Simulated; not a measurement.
# CaCo2As2: parallel and opposed starts, part 2 of 2

A self-consistent run ends on one state, which hangs on the start. Several orders of CaCo2As2 are therefore started and their energies compared.

Plane-wave spin-polarised DFT; first run at PBEsol; each input names its own settings.

So far, largest site moment (μB): step 2 (order 1, typed as ferro ++) 0.620.

In doubt: couplings from runs with rigid moments are approximate, which bears on exchange couplings and what follows from them.

**4. Run 3 (antiferro q=(0,0,1/2) +−−+)**

Level of this step: PBEsol; plane-wave spin-polarised DFT, collinear, PAW, self-consistent single point; PAW set soft_1.

Wavevectors q are in fractions of the reciprocal vectors of the first cell as typed.

This order needs a doubled cell of 10 atoms.

File input.yaml:

```yaml
crystal:
  lattice:
    - [-2.0043614094, 2.0043614094, 5.0470084001]
    - [2.0043614094, -2.0043614094, 5.0470084001]
    - [4.0087228188, 4.0087228188, -10.0940168002]
  atoms:
    - { symbol: Ca, position: [0.0, 0.0, 0.0] }
    - { symbol: Ca, position: [0.0, 0.0, 0.5] }
    - { symbol: Co, position: [0.75, 0.25, 0.25], spin: 2.0 }
    - { symbol: Co, position: [0.75, 0.25, 0.75], spin: -2.0 }
    - { symbol: Co, position: [0.25, 0.75, 0.25], spin: -2.0 }
    - { symbol: Co, position: [0.25, 0.75, 0.75], spin: 2.0 }
    - { symbol: As, position: [0.36348384, 0.36348384, 0.0] }
    - { symbol: As, position: [0.36348384, 0.36348384, 0.5] }
    - { symbol: As, position: [0.63651616, 0.63651616, 0.0] }
    - { symbol: As, position: [0.63651616, 0.63651616, 0.5] }
magnetization:
  spin_polarized: true
kpoints:
  mp_grid: { grid: [14, 14, 7] }
hamiltonian:
  xc: pbesol
  pseudopotentials: { kind: paw, paw: { folder: soft_1 }, xc_functional: pbe }
scf:
  occupations: { method: fermi_dirac, width: 0.1 }
  lower_state_search: "off"
checkpoint:
  write: ground.run
  compress: false
  write_wavefunctions: false
  write_every: 100000
```

Run with:

```console
$ dft run input.yaml --threads 4 --pin off --max-ram 8192MiB --backend cpu --events-out ev --progress --plain --runs-dir out
```

Numbers of over 12 decimals in the logs are rounded to 6 here.

The program printed:

```text
[...]
Crystal: 10 atoms, lattice volume = 162.209 Å³
Basis set: ecut = 420 eV, 3179 PW (Γ), FFT grids on a1+a2+a3, a2, −a1+a2
Bands: 94, of which v1, the nominal top of the filled ones, is band 74 counted from 1 (73 counted from 0)
Symmetry: 8 space group operations
[...]
k-points: 228 of 1372
[...]
Starting moments: Σ|m| = 8 μB on 4 of 10 sites
[...]
Free energy (F): -43218.039683 eV
[...]
Internal energy: -43217.746948 eV  (E = F + TS)
E sigma→0 (E₀):  -43217.893316 eV
Entropy (-TS):   -0.292735 eV (-29.273 meV/atom)
Fermi energy:    13.472894 eV
[...]
[key lines of the parts left out:]
SCF converged after 21 iterations
Magnetization: 0.0000 μB (74.0000 up, 74.0000 down)
```

The job ended after 1.9 min (4 threads of Arm Neoverse V2, shared host; peak memory 3.4 GiB; 7.4 min of CPU time).

Site moment by atom:

```
atom  site moment (μB)
 Ca1             0.000
 Ca2             0.000
 Co3             0.388
 Co4            -0.388
 Co5            -0.388
 Co6             0.388
 As7             0.000
 As8             0.000
 As9             0.000
As10             0.000
```

The run ends antiferromagnetic, with moments up to 0.388 μB, 8.20 meV an atom above the first run in free energy.

**5. Start 4: antiferro q=(0,0,1/2) +−+−**

The density is converged from the given moments; the state reached depends on that start.

The cell is doubled to 10 atoms to hold this order.

Edit input.yaml of step 4 so:

```diff
@@ -10,4 +10,4 @@
     - { symbol: Co, position: [0.75, 0.25, 0.75], spin: -2.0 }
-    - { symbol: Co, position: [0.25, 0.75, 0.25], spin: -2.0 }
-    - { symbol: Co, position: [0.25, 0.75, 0.75], spin: 2.0 }
+    - { symbol: Co, position: [0.25, 0.75, 0.25], spin: 2.0 }
+    - { symbol: Co, position: [0.25, 0.75, 0.75], spin: -2.0 }
     - { symbol: As, position: [0.36348384, 0.36348384, 0.0] }
```

The program printed:

```text
[...]
Crystal: 10 atoms, lattice volume = 162.209 Å³
Basis set: ecut = 420 eV, 3179 PW (Γ), FFT grids on a1+a2+a3, a2, −a1+a2
Bands: 94, of which v1, the nominal top of the filled ones, is band 74 counted from 1 (73 counted from 0)
Symmetry: 8 space group operations
[...]
k-points: 228 of 1372
[...]
Starting moments: Σ|m| = 8 μB on 4 of 10 sites
[...]
Free energy (F): -43218.039399 eV
[...]
Internal energy: -43217.746660 eV  (E = F + TS)
E sigma→0 (E₀):  -43217.893030 eV
Entropy (-TS):   -0.292739 eV (-29.274 meV/atom)
Fermi energy:    13.472254 eV
[...]
[key lines of the parts left out:]
SCF converged after 21 iterations
Magnetization: 0.0000 μB (74.0000 up, 74.0000 down)
```

Wall time 2.1 min (4 threads); peak memory 3.4 GiB.

The run ends antiferromagnetic, with moments up to 0.387 μB, 8.23 meV an atom above the first run in free energy.

**6. Order 5, typed as antiferro q=(1/2,1/2,1/2) +−+−**

A self-consistent run from these starting moments shows which magnetic state they lead to.

The cell is doubled to 10 atoms to hold this order.

This run holds the same structure in another cell (a 5.789 → 11.577 Å, b 5.789 → 10.094 Å, c 11.577 → 4.009 Å, α 139.5 → 90.0°, β 139.5 → 69.7°, γ 58.6 → 29.3°).

input.yaml, the sections that differ from step 5:

```yaml
crystal:
  lattice:
    - [-4.0087228188, 4.0087228188, 10.0940168002]
    - [0.0, 0.0, 10.0940168002]
    - [0.0, 4.0087228188, 0.0]
  atoms:
    - { symbol: Ca, position: [0.0, 0.0, 0.0] }
    - { symbol: Ca, position: [0.5, 0.0, 0.0] }
    - { symbol: Co, position: [0.0, 0.25, 0.5], spin: 2.0 }
    - { symbol: Co, position: [0.5, 0.25, 0.5], spin: -2.0 }
    - { symbol: Co, position: [0.5, 0.75, 0.5], spin: 2.0 }
    - { symbol: Co, position: [0.0, 0.75, 0.5], spin: -2.0 }
    - { symbol: As, position: [0.0, 0.36348384, 0.0] }
    - { symbol: As, position: [0.5, 0.36348384, 0.0] }
    - { symbol: As, position: [0.0, 0.63651616, 0.0] }
    - { symbol: As, position: [0.5, 0.63651616, 0.0] }
kpoints:
  mp_grid: { grid: [7, 14, 14] }
# magnetization, hamiltonian, scf, checkpoint: as in step 5
```

The program printed:

```text
[...]
Crystal: 10 atoms, lattice volume = 162.209 Å³
Basis set: ecut = 420 eV, 3185 PW (Γ)
Bands: 94, of which v1, the nominal top of the filled ones, is band 74 counted from 1 (73 counted from 0)
Symmetry: 16 space group operations
[...]
k-points: 144 of 1372
[...]
Starting moments: Σ|m| = 8 μB on 4 of 10 sites
[...]
Free energy (F): -43218.112230 eV
[...]
Internal energy: -43217.907466 eV  (E = F + TS)
E sigma→0 (E₀):  -43218.009848 eV
Entropy (-TS):   -0.204764 eV (-20.476 meV/atom)
Fermi energy:    13.458976 eV
[...]
[key lines of the parts left out:]
SCF converged after 18 iterations
Magnetization: 0.0000 μB (74.0000 up, 74.0000 down)
```

The job ended after 65 s (4 threads; peak memory 2.5 GiB; 4.3 min of CPU time).

The run ends antiferromagnetic, with moments up to 0.593 μB, 0.949 meV an atom above the first run in free energy.

**7. Ranking**

Lowest of the starts tried; no proof of the ground state; «order kept» is no where a typed moment turned over or fell under 0.15 μB. Ranking, by row:

```csv
typed order,final state,order kept,energy over the lowest (meV an atom),energy (meV a magnetic atom),largest moment (μB),net moment (μB a cell),atoms
ferro ++,ferromagnetic,yes,0,0,0.62,1.269,5
"antiferro q=(1/2,1/2,1/2) +-+-",antiferromagnetic,yes,0.949,2.372,0.593,0,10
"antiferro q=(0,0,1/2) +--+",antiferromagnetic,yes,8.203,20.51,0.388,0,10
"antiferro q=(0,0,1/2) +-+-",antiferromagnetic,yes,8.232,20.58,0.387,0,10
antiferro +-,non-magnetic,no,9.653,24.13,0,0,5
```

**8. Check by the couplings**

Couplings from a run on the lowest state (rigid moments), the nearest shells, then any above a tenth of the largest J:

```csv
pair,distance (Å),mean J (meV),range within the shell (meV)
Co–Co,2.83,6.30,0
Co–Co,4.01,-0.125,0
Co–Co,5.05,0.0732,0
Co–Co,5.67,1.44,0
Co–Co,5.79,0.0172,0
Co–Co,6.34,-0.107,0
Co–Co,6.45,0.0422,0.15
Co–Co,7.59,0.0395,0
```

With E = −Σ J e·e over ordered pairs, summed pair by pair out to 11.69 Å, the orders cost (meV a magnetic atom):

| typed order | self-consistent | from the couplings |
| --- | --- | --- |
| ferro ++ | 0.0 | 0.0 |
| antiferro q=(1/2,1/2,1/2) +-+- | 2.4 | 2.5 |
| antiferro q=(0,0,1/2) +--+ | 20.5 | 24.7 |
| antiferro q=(0,0,1/2) +-+- | 20.6 | 24.6 |

**9. What came out**

```json
{
 "lowest state found": "ferromagnetic (typed ferro ++)",
 "largest site moment in that state": "0.620 μB",
 "net moment a cell in that state": "1.27 μB",
 "next state": "antiferromagnetic, 2.37 meV a magnetic atom higher"
}
```

What this shows: Of the runs that finished, the ferromagnetic state from the start «ferro ++» lies lowest, with moments up to 0.620 μB, 2.4 meV a magnetic atom below the next, an antiferromagnetic state. 1 of 5 starts lost or turned typed moments, so their energies belong to the state reached, not the one typed. The couplings rank the orders otherwise than the self-consistent runs; why was not tested. These are free energies at a smearing of 0.1 eV; extrapolated to zero width the step to the next state is 3.12 meV a magnetic atom.

What this leaves open: Only free energies at a smearing of 0.1 eV are compared; with states at the Fermi level the differences shift at zero width. Only 5 distinct end states were reached, which is no proof of the ground state: further patterns and wavevectors are not in the ranking. The cell is a computed entry of a database, at its computed volume; whether it is the phase that this substance takes at low temperature was not checked, so the results belong to this structure alone. The program's own search for lower states was off in the run that this rests on.

[Logs and program files are shortened in this print: banners, set-up blocks, solver, clock and traceback lines can be left out without a mark of their own.]

[Logs are printed without paths, hosts, clocks, repeated set-up lines and the standing remarks that a program may print on its own settings, such as how far it seeks lower states.]

[Hosts, paths, dates, database ids (printed as entryN), source tags and the programs' standing remarks are cut or masked in the printed files.]

[Where a cell is said to come from a database of computed structures, the database is the Materials Project.]
